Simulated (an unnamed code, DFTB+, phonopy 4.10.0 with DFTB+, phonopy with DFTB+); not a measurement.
# CsHgBr3 (Pm-3m): a ladder of cost for phonons, part 3 of 4

Aim: how near do cheap force models come to DFT for the phonons of CsHgBr3 (Pm-3m)?

unnamed code; DFT LDA, scalar-relativistic, plane waves, PAW (first level; the others are named where they enter).

So far, highest frequency (cm⁻¹): step 8 (from forces to phonons, DFTB+ GFN1-xTB) 156.

The database entry behind the starting cell is an old determination (1928), so it need not match the best structure at ambient conditions.

## 10. Relaxing the cell, DFTB+ GFN1-xTB

Level of this step: GFN1-xTB tight binding, periodic (DFTB+).

A level has its own equilibrium cell, which is sought here; levels that aren't relaxed below take the first one's cell. 

relax.py

```python
import os
import numpy as np
from ase.io import read, write
from ase.units import Rydberg
from ase.calculators.dftb import Dftb
from ase.constraints import FixSymmetry
from ase.optimize import BFGS
from ase.filters import FrechetCellFilter

def calculator(label):
    return Dftb(label=label, directory=label, kpts={'size': (6, 6, 6), 'gamma': True}, Hamiltonian_='xTB', Hamiltonian_Method='GFN1-xTB', Hamiltonian_SCCTolerance=1e-8, Hamiltonian_MaxSCCIterations=200, Hamiltonian_Filling='Fermi { Temperature [K] = 1160 }', Hamiltonian_Mixer='Broyden { MixingParameter = 0.1 }')

atoms = read('POSCAR')
atoms.set_constraint(FixSymmetry(atoms))
atoms.calc = calculator('relax')
opt = BFGS(FrechetCellFilter(atoms), trajectory='relax.traj')
if not opt.run(fmax=0.002, steps=60):
    raise RuntimeError('relaxation not converged')
print('cell', atoms.cell.cellpar().round(4), 'volume per atom', round(atoms.get_volume() / len(atoms), 4))
atoms.set_constraint()
if not os.environ.get('OMPI_COMM_WORLD_RANK', '0').strip('0'):
    write('POSCAR_relaxed', atoms, format='vasp', direct=True, parallel=False)
```

POSCAR

```
Cs Hg Br
 1.0000000000000000
     5.4414487926000001    0.0000000000000000    0.0000000000000000
     0.0000000000000000    5.4414487926000001    0.0000000000000000
     0.0000000000000000    0.0000000000000000    5.4414487926000001
 Cs  Hg  Br 
   1   1   3
Direct
  0.0000000000000000  0.0000000000000000  0.0000000000000000
  0.5000000000000000  0.5000000000000000  0.5000000000000000
  0.0000000000000000  0.5000000000000000  0.5000000000000000
  0.5000000000000000  0.0000000000000000  0.5000000000000000
  0.5000000000000000  0.5000000000000000  0.0000000000000000
```

Command:

```sh
> OMP_NUM_THREADS=2 python relax.py
```

The log of the run:

```text
[clock times left out]
Step          Energy          fmax
BFGS:    0     -357.061143        0.106933
BFGS:    1     -357.061607        0.102392
BFGS:    2     -357.066408        0.002827
BFGS:    3     -357.066394        0.000075
cell [ 5.4818  5.4818  5.4818 90.     90.     90.    ] volume per atom 32.946
```

Step by step:

| step | energy less that of the first step (eV) | volume (Å³) |
| --- | --- | --- |
| 1 | 0.0000 | 161.12 |
| 2 | -0.0005 | 161.27 |
| 3 | -0.0053 | 164.63 |
| 4 | -0.0053 | 164.73 |

| conventional cell, symmetrised | before | after | change |
| --- | --- | --- | --- |
| a (Å) | 5.441 | 5.482 | +0.7 % |
| b (Å) | 5.441 | 5.482 | +0.7 % |
| c (Å) | 5.441 | 5.482 | +0.7 % |
| volume (Å³/atom) | 32.22 | 32.95 | +2.2 % |

Final coordinates:

```
Cs Hg Br
1.0
     5.48181    0.00000    0.00000
     0.00000    5.48181    0.00000
     0.00000    0.00000    5.48181
Cs Hg Br
1 1 3
Cartesian
  0.0000 0.0000 0.0000
  2.7409 2.7409 2.7409
  0.0000 2.7409 2.7409
  2.7409 0.0000 2.7409
  2.7409 2.7409 0.0000
```

Numbers from this step:

```
volume per atom : 32.95 Å³
```

Its volume is 2.2 % above that of the first level.

## 11. Forces on displaced supercells, DFTB+ GFN1-xTB (own cell)

forces.py

```python
import os
import numpy as np
from ase.io import read, write
from ase.units import Rydberg
from ase.calculators.dftb import Dftb
from glob import glob

def calculator(label):
    return Dftb(label=label, directory=label, kpts={'size': (3, 3, 3), 'gamma': True}, Hamiltonian_='xTB', Hamiltonian_Method='GFN1-xTB', Hamiltonian_SCCTolerance=1e-8, Hamiltonian_MaxSCCIterations=200, Hamiltonian_Filling='Fermi { Temperature [K] = 1160 }', Hamiltonian_Mixer='Broyden { MixingParameter = 0.1 }')

forces = []
for name in sorted(glob('POSCAR-*')):
    atoms = read(name, format='vasp')
    atoms.calc = calculator(name.replace('POSCAR', 'disp'))
    forces.append(atoms.get_forces())
    print(name, 'energy', round(atoms.get_potential_energy(), 6), 'eV  largest force', round(float(abs(forces[-1]).max()), 5), 'eV/A', flush=True)
np.save('forces.npy', np.array(forces))
```

POSCAR

```
Cs Hg Br
 1.0000000000000000
     5.4818113999999989    0.0000000000000000    0.0000000000000000
     0.0000000000000000    5.4818113999999989    0.0000000000000000
     0.0000000000000000    0.0000000000000000    5.4818113999999989
 Cs  Hg  Br 
   1   1   3
Direct
  0.0000000000000000  0.0000000000000000  0.0000000000000000
  0.4999999999999999  0.4999999999999999  0.4999999999999999
  0.0000000000000000  0.4999999999999999  0.4999999999999999
  0.4999999999999999  0.0000000000000000  0.4999999999999999
  0.4999999999999999  0.4999999999999999  0.0000000000000000
```

displace.py

```python
import phonopy
from phonopy.interface.calculator import read_crystal_structure, write_supercells_with_displacements
cell, info = read_crystal_structure('POSCAR', interface_mode='vasp')
ph = phonopy.Phonopy(cell, supercell_matrix=[2, 2, 2], primitive_matrix='P')
ph.generate_displacements(distance=0.03)
write_supercells_with_displacements('vasp', ph.supercell, ph.supercells_with_displacements)
ph.save('phonopy_disp.yaml')
print(len(ph.supercells_with_displacements), 'displaced supercells of', len(ph.supercell), 'atoms')
```

Command:

```sh
> python displace.py
> OMP_NUM_THREADS=2 python forces.py
```

The log of the run:

```text
POSCAR-001 energy -2856.530829 eV  largest force 0.02115 eV/A
POSCAR-002 energy -2856.529644 eV  largest force 0.10043 eV/A
POSCAR-003 energy -2856.529959 eV  largest force 0.0986 eV/A
```

The largest force components lie between 0.021 and 0.10 eV/Å.

## 12. From forces to phonons, DFTB+ GFN1-xTB (own cell)

phonons.py

```python
import numpy as np
import phonopy

ph = phonopy.load('phonopy_disp.yaml', produce_fc=False, is_nac=False)
f = np.load('forces.npy')
ph.forces = f - f.mean(axis=1, keepdims=True)
ph.produce_force_constants()
ph.symmetrize_force_constants()
ph.run_mesh([2, 2, 2], is_gamma_center=True)
m = ph.get_mesh_dict()
for q, w, x in zip(m['qpoints'], m['weights'], m['frequencies']):
    print('q', np.round(q, 4), 'weight', w, 'THz', np.round(x, 3))
ph.run_mesh([15, 15, 15], is_gamma_center=True)
ph.run_thermal_properties(temperatures=[100, 300], cutoff_frequency=0.05)
for t, F, S, C in zip(*ph.thermal_properties.thermal_properties):
    print(f'T {t:.0f} K  F {F:.3f} kJ/mol  S {S:.3f} J/K/mol  Cv {C:.3f} J/K/mol')
```

Command:

```sh
> python phonons.py
```

The log of the run:

```text
<dir> DeprecationWarning: get_mesh_dict() is deprecated. Use the mesh property to access the Mesh result object; its qpoints, weights, frequencies, eigenvectors, and group_velocities attributes replace the dict keys.
  m = ph.get_mesh_dict()
q [0. 0. 0.] weight 1 THz [-0.    -0.     0.     0.548  0.548  0.548  1.286  1.286  1.286  1.434
  1.434  1.434  4.018  4.018  4.018]
q [-0.5  0.   0. ] weight 3 THz [0.7   0.7   0.83  0.83  1.178 1.178 1.276 1.354 1.543 1.543 1.593 2.257
 4.02  4.02  4.224]
q [-0.5 -0.5  0. ] weight 3 THz [-0.807  0.926  1.062  1.092  1.092  1.396  1.396  1.529  1.529  2.154
  2.36   2.36   3.102  4.015  4.371]
q [-0.5 -0.5 -0.5] weight 1 THz [-0.805 -0.805 -0.805  1.068  1.068  1.068  2.195  2.195  2.195  2.4
  2.4    2.4    3.097  3.097  4.43 ]
T 100 K  F -2.847 kJ/mol  S 159.483 J/K/mol  Cv 110.230 J/K/mol
T 300 K  F -49.623 kJ/mol  S 286.846 J/K/mol  Cv 118.950 J/K/mol
```

Numbers from this step:

```yaml
share_of_modes_beyond_3i_cm_minus1_on_the_dense_interpolated_mesh: 0.0337
lowest_frequency_on_the_path: -26.91 cm⁻¹
highest_optical_zone_centre_mode_no_lo_to_term: 134.0 cm⁻¹
lowest_optical_zone_centre_mode: 18.28 cm⁻¹
lowest_mode_on_the_q_mesh_acoustic_ones_at_the_zone_centre_apart: -26.91 cm⁻¹
```

No LO-TO term; unit eigenvectors of the mass-weighted matrix. The modes at Γ (shares of kinetic energy by element, %):

| mode | frequency (cm⁻¹) | symmetry | Cs % | Hg % | Br % |
| --- | --- | --- | --- | --- | --- |
| 1 | 0.0 | T1u | 23 | 35 | 42 |
| 2 | 0.0 | T1u | 23 | 35 | 42 |
| 3 | 0.0 | T1u | 23 | 35 | 42 |
| 4 | 18.3 | T1u | 26 | 49 | 24 |
| 5 | 18.3 | T1u | 26 | 49 | 24 |
| 6 | 18.3 | T1u | 26 | 49 | 24 |
| 7 | 42.9 | T2u | 0 | 0 | 100 |
| 8 | 42.9 | T2u | 0 | 0 | 100 |
| 9 | 42.9 | T2u | 0 | 0 | 100 |
| 10 | 47.8 | T1u | 51 | 1 | 48 |
| 11 | 47.8 | T1u | 51 | 1 | 48 |
| 12 | 47.8 | T1u | 51 | 1 | 48 |
| 13 | 134.0 | T1u | 0 | 14 | 86 |
| 14 | 134.0 | T1u | 0 | 14 | 86 |
| 15 | 134.0 | T1u | 0 | 14 | 86 |

Frequencies (cm⁻¹) at each irreducible wavevector; negative means imaginary. Frequencies by wavevector:

| q (fractions) | star | mode 1 | mode 2 | mode 3 | mode 4 | mode 13 | mode 14 | mode 15 |
| --- | --- | --- | --- | --- | --- | --- | --- | --- |
| 0 0 0 | 1 | 0 | 0 | 0 | 18.28 | 134 | 134 | 134 |
| -0.5 0 0 | 3 | 23.34 | 23.34 | 27.7 | 27.7 | 134.1 | 134.1 | 140.9 |
| -0.5 -0.5 0 | 3 | -26.91 | 30.89 | 35.43 | 36.42 | 103.5 | 133.9 | 145.8 |
| -0.5 -0.5 -0.5 | 1 | -26.86 | -26.86 | -26.86 | 35.64 | 103.3 | 103.3 | 147.8 |

Phonopy, no LO-TO term. The phonon branches at the labelled points (cm⁻¹):

| point | branch 1 | branch 2 | branch 3 | branch 4 | branch 12 | branch 13 | branch 14 | branch 15 |
| --- | --- | --- | --- | --- | --- | --- | --- | --- |
| Γ | 0 | 0 | 0 | 18 | 48 | 134 | 134 | 134 |
| halfway | 16 | 16 | 23 | 23 | 54 | 134 | 134 | 137 |
| X | 23 | 23 | 28 | 28 | 75 | 134 | 134 | 141 |
| halfway | 6 | 27 | 31 | 36 | 77 | 119 | 134 | 145 |
| M | -27 | 31 | 35 | 36 | 79 | 104 | 134 | 146 |
| halfway | 15 | 22 | 27 | 35 | 61 | 125 | 134 | 143 |
| Γ | 0 | 0 | 0 | 18 | 48 | 134 | 134 | 134 |
| halfway | 18 | 18 | 24 | 37 | 61 | 124 | 124 | 147 |
| R | -27 | -27 | -27 | 36 | 80 | 103 | 103 | 148 |
| halfway | 6 | 13 | 24 | 35 | 78 | 115 | 123 | 148 |
| X | 23 | 23 | 28 | 28 | 75 | 134 | 134 | 141 |
| jump to R | -27 | -27 | -27 | 36 | 80 | 103 | 103 | 148 |
| halfway | -27 | 13 | 13 | 36 | 79 | 103 | 119 | 148 |
| M | -27 | 31 | 35 | 36 | 79 | 104 | 134 | 146 |

The phonon density of states has structure finer than the step of the table below, so its rows give means over 10 cm⁻¹, whole bins alone (the curve runs from -35.8 to 163 cm⁻¹). Peaks (cm⁻¹: height): Br -20.8: 0.0405, 41.7: 0.157, 133.0: 0.119, 146.8: 0.116; Cs 36.7: 0.263; Hg 29.2: 0.0602, 46.7: 0.0607, 59.2: 0.0801, 70.5: 0.0896, 76.7: 0.0908, 133.0: 0.0186.

Phonopy on the run's constants, 11x11x11 mesh, Gaussian sigma 2.0 cm-1. The phonon density of states by wavenumber; means over each step; values in 1/cm⁻¹/cell:

| wavenumber (cm⁻¹) | Br | Cs | Hg |
| --- | --- | --- | --- |
| -30 | 0.00690 | 1.4e-5 | 0 |
| -20 | 0.0289 | 3.0e-4 | 2.3e-6 |
| -10 | 0.0123 | 5.3e-4 | 5.4e-6 |
| 0 | 0.00788 | 5.6e-4 | 1.8e-4 |
| 10 | 0.0282 | 0.00509 | 0.00223 |
| 20 | 0.0569 | 0.0283 | 0.0158 |
| 30 | 0.0646 | 0.0762 | 0.0469 |
| 40 | 0.124 | 0.143 | 0.0296 |
| 50 | 0.113 | 0.0336 | 0.0284 |
| 60 | 0.108 | 0.00913 | 0.0455 |
| 70 | 0.0752 | 0.00311 | 0.0579 |
| 80 | 0.00206 | 6.3e-4 | 0.0458 |
| 90 | 2.5e-7 | 0 | 2.9e-5 |
| 100 | 0.00513 | 0 | 1.7e-4 |
| 110 | 0.0295 | 0 | 0.00252 |
| 120 | 0.0440 | 2.6e-6 | 0.00556 |
| 130 | 0.0877 | 1.0e-5 | 0.0132 |
| 140 | 0.0517 | 1.8e-5 | 0.00442 |
| 150 | 0.0540 | 1.6e-5 | 0.00187 |

The thermal lines of the log leave the imaginary modes out and are not taken as results.

The highest mode goes from 184 cm⁻¹ in the first level to 149 cm⁻¹, in a cell 2.2 % larger.

## 13. Side by side: unnamed-code LDA and DFTB+ GFN1-xTB (own cell)

Modes are paired by rank here, not by symmetry.

Numbers from this step:

```
root-mean-square difference             : 20.58 cm⁻¹
largest difference                      : 51.09 cm⁻¹
root-mean-square difference on the path : 17.1 cm⁻¹
largest difference on the path          : 51.1 cm⁻¹
```

The 12 of 57 modes that differ most. Frequencies side by side:

| q (reciprocal lattice) | mode | unnamed-code LDA (cm⁻¹) | DFTB+ GFN1-xTB (own cell) (cm⁻¹) |
| --- | --- | --- | --- |
| 0 0 0 | 13 | 166.2 | 134 |
| 0 0 0 | 14 | 166.2 | 134 |
| 0 0 0 | 15 | 166.2 | 134 |
| 0 0 -0.5 | 14 | 167.2 | 134.1 |
| 0 -0.5 -0.5 | 1 | -60.27 | -26.91 |
| 0 -0.5 -0.5 | 2 | -11.54 | 30.89 |
| -0.5 -0.5 -0.5 | 1 | -62.19 | -26.86 |
| -0.5 -0.5 -0.5 | 2 | -62.19 | -26.86 |
| -0.5 -0.5 -0.5 | 4 | -15.45 | 35.64 |
| -0.5 -0.5 -0.5 | 5 | -15.45 | 35.64 |
| -0.5 -0.5 -0.5 | 7 | 36.58 | 73.21 |
| -0.5 -0.5 -0.5 | 8 | 36.58 | 73.21 |

Lines: unnamed-code LDA. The phonon branches at the labelled points (cm⁻¹):

| point | branch 1 | branch 2 | branch 3 | branch 4 | branch 12 | branch 13 | branch 14 | branch 15 |
| --- | --- | --- | --- | --- | --- | --- | --- | --- |
| Γ | 0 | 0 | 0 | 29 | 46 | 166 | 166 | 166 |
| halfway | 16 | 16 | 30 | 30 | 66 | 156 | 167 | 167 |
| X | 25 | 25 | 29 | 29 | 96 | 139 | 167 | 167 |
| halfway | 12 | 20 | 29 | 31 | 97 | 102 | 168 | 170 |
| M | -60 | -12 | 32 | 34 | 97 | 97 | 165 | 168 |
| halfway | -4 | 23 | 31 | 33 | 70 | 131 | 167 | 171 |
| Γ | 0 | 0 | 0 | 29 | 46 | 166 | 166 | 166 |
| halfway | 12 | 12 | 26 | 36 | 74 | 129 | 129 | 184 |
| R | -62 | -62 | -16 | -16 | 98 | 98 | 98 | 180 |
| halfway | -10 | 17 | 22 | 24 | 94 | 97 | 128 | 184 |
| X | 25 | 25 | 29 | 29 | 96 | 139 | 167 | 167 |
| R | -62 | -62 | -16 | -16 | 98 | 98 | 98 | 180 |
| halfway | -61 | -14 | 22 | 22 | 97 | 97 | 112 | 182 |
| M | -60 | -12 | 32 | 34 | 97 | 97 | 165 | 168 |

The same for DFTB+ GFN1-xTB (own cell):

| point | branch 1 | branch 2 | branch 3 | branch 4 | branch 12 | branch 13 | branch 14 | branch 15 |
| --- | --- | --- | --- | --- | --- | --- | --- | --- |
| Γ | 0 | 0 | 0 | 18 | 48 | 134 | 134 | 134 |
| X | 23 | 23 | 28 | 28 | 75 | 134 | 134 | 141 |
| M | -27 | 31 | 35 | 36 | 79 | 104 | 134 | 146 |
| Γ | 0 | 0 | 0 | 18 | 48 | 134 | 134 | 134 |
| R | -27 | -27 | -27 | 36 | 80 | 103 | 103 | 148 |
| X | 23 | 23 | 28 | 28 | 75 | 134 | 134 | 141 |
| R | -27 | -27 | -27 | 36 | 80 | 103 | 103 | 148 |
| M | -27 | 31 | 35 | 36 | 79 | 104 | 134 | 146 |

Differences on the mesh leave out the acoustic modes at Γ and count each listed wavevector once.

The largest difference on the solved modes is 51.1 cm⁻¹, 28 % of the first level's highest frequency, between 15i and 36 cm⁻¹ as paired by rank.

## 14. Displaced cells, DFTB+ GFN2-xTB

Extended tight binding keeps a minimal basis and fitted matrix elements, to save cost against DFT; its parameters were fitted to molecules.

This step: GFN2-xTB tight binding, periodic (DFTB+ 25.1).

Changes to forces.py since step 11:

```diff
@@ -8,3 +8,3 @@
 def calculator(label):
-    return Dftb(label=label, directory=label, kpts={'size': (3, 3, 3), 'gamma': True}, Hamiltonian_='xTB', Hamiltonian_Method='GFN1-xTB', Hamiltonian_SCCTolerance=1e-8, Hamiltonian_MaxSCCIterations=200, Hamiltonian_Filling='Fermi { Temperature [K] = 1160 }', Hamiltonian_Mixer='Broyden { MixingParameter = 0.1 }')
+    return Dftb(label=label, directory=label, kpts={'size': (3, 3, 3), 'gamma': True}, Hamiltonian_='xTB', Hamiltonian_Method='GFN2-xTB', Hamiltonian_SCCTolerance=1e-8, Hamiltonian_MaxSCCIterations=200, Hamiltonian_Filling='Fermi { Temperature [K] = 1160 }', Hamiltonian_Mixer='Broyden { MixingParameter = 0.1 }')
```

POSCAR

```
Cs Hg Br
 1.0000000000000000
     5.4414487926000001    0.0000000000000000    0.0000000000000000
     0.0000000000000000    5.4414487926000001    0.0000000000000000
     0.0000000000000000    0.0000000000000000    5.4414487926000001
 Cs  Hg  Br 
   1   1   3
Direct
  0.0000000000000000  0.0000000000000000  0.0000000000000000
  0.5000000000000000  0.5000000000000000  0.5000000000000000
  0.0000000000000000  0.5000000000000000  0.5000000000000000
  0.5000000000000000  0.0000000000000000  0.5000000000000000
  0.5000000000000000  0.5000000000000000  0.0000000000000000
```

displace.py is that of step 11.

Command:

```sh
> python displace.py
> OMP_NUM_THREADS=2 python forces.py
```

The log of the run:

```text
POSCAR-001 energy -2943.1488 eV  largest force 0.02744 eV/A
POSCAR-002 energy -2943.148389 eV  largest force 0.07075 eV/A
POSCAR-003 energy -2943.148798 eV  largest force 0.04886 eV/A
```

The largest force components lie between 0.027 and 0.071 eV/Å.

## 15. From forces to phonons, DFTB+ GFN2-xTB

phonons.py is that of step 12.

Command:

```sh
> python phonons.py
```

The log of the run:

```text
<dir> DeprecationWarning: get_mesh_dict() is deprecated. Use the mesh property to access the Mesh result object; its qpoints, weights, frequencies, eigenvectors, and group_velocities attributes replace the dict keys.
  m = ph.get_mesh_dict()
q [0. 0. 0.] weight 1 THz [-0.808 -0.808 -0.808 -0.    -0.    -0.     1.062  1.062  1.062  1.225
  1.225  1.225  2.686  2.686  2.686]
q [-0.5  0.   0. ] weight 3 THz [-1.448 -1.448  0.897  0.897  1.021  1.021  1.15   1.428  1.429  1.429
  1.556  1.97   1.97   2.714  4.723]
q [-0.5 -0.5  0. ] weight 3 THz [-1.517 -0.399  0.954  1.153  1.255  1.255  1.305  1.305  1.622  1.622
  2.374  2.431  2.431  2.468  3.644]
q [-0.5 -0.5 -0.5] weight 1 THz [-1.515 -1.515 -1.515  0.928  0.928  1.329  1.329  1.329  2.119  2.119
  2.119  2.403  2.403  2.403  4.176]
T 100 K  F -2.793 kJ/mol  S 141.395 J/K/mol  Cv 99.189 J/K/mol
T 300 K  F -44.349 kJ/mol  S 254.795 J/K/mol  Cv 105.303 J/K/mol
```

Numbers from this step:

```
share of modes beyond 3i cm⁻¹ on the dense interpolated mesh       : 0.1562
lowest frequency on the path                                       : -50.60 cm⁻¹
highest optical zone-centre mode (no LO-TO term)                   : 89.59 cm⁻¹
lowest optical zone-centre mode                                    : -26.96 cm⁻¹
lowest mode on the q mesh (acoustic ones at the zone centre apart) : -50.6 cm⁻¹
```

[end of part 3 of 4]

[Host names and launcher messages were left out of these logs when they were recorded.]

[Logs are printed without paths, hosts, clocks, repeated set-up lines and the standing remarks that a program may print on its own settings, such as how far it seeks lower states.]

[Hosts, paths, dates, database ids (printed as entryN), source tags and the programs' standing remarks are cut or masked in the printed files.]
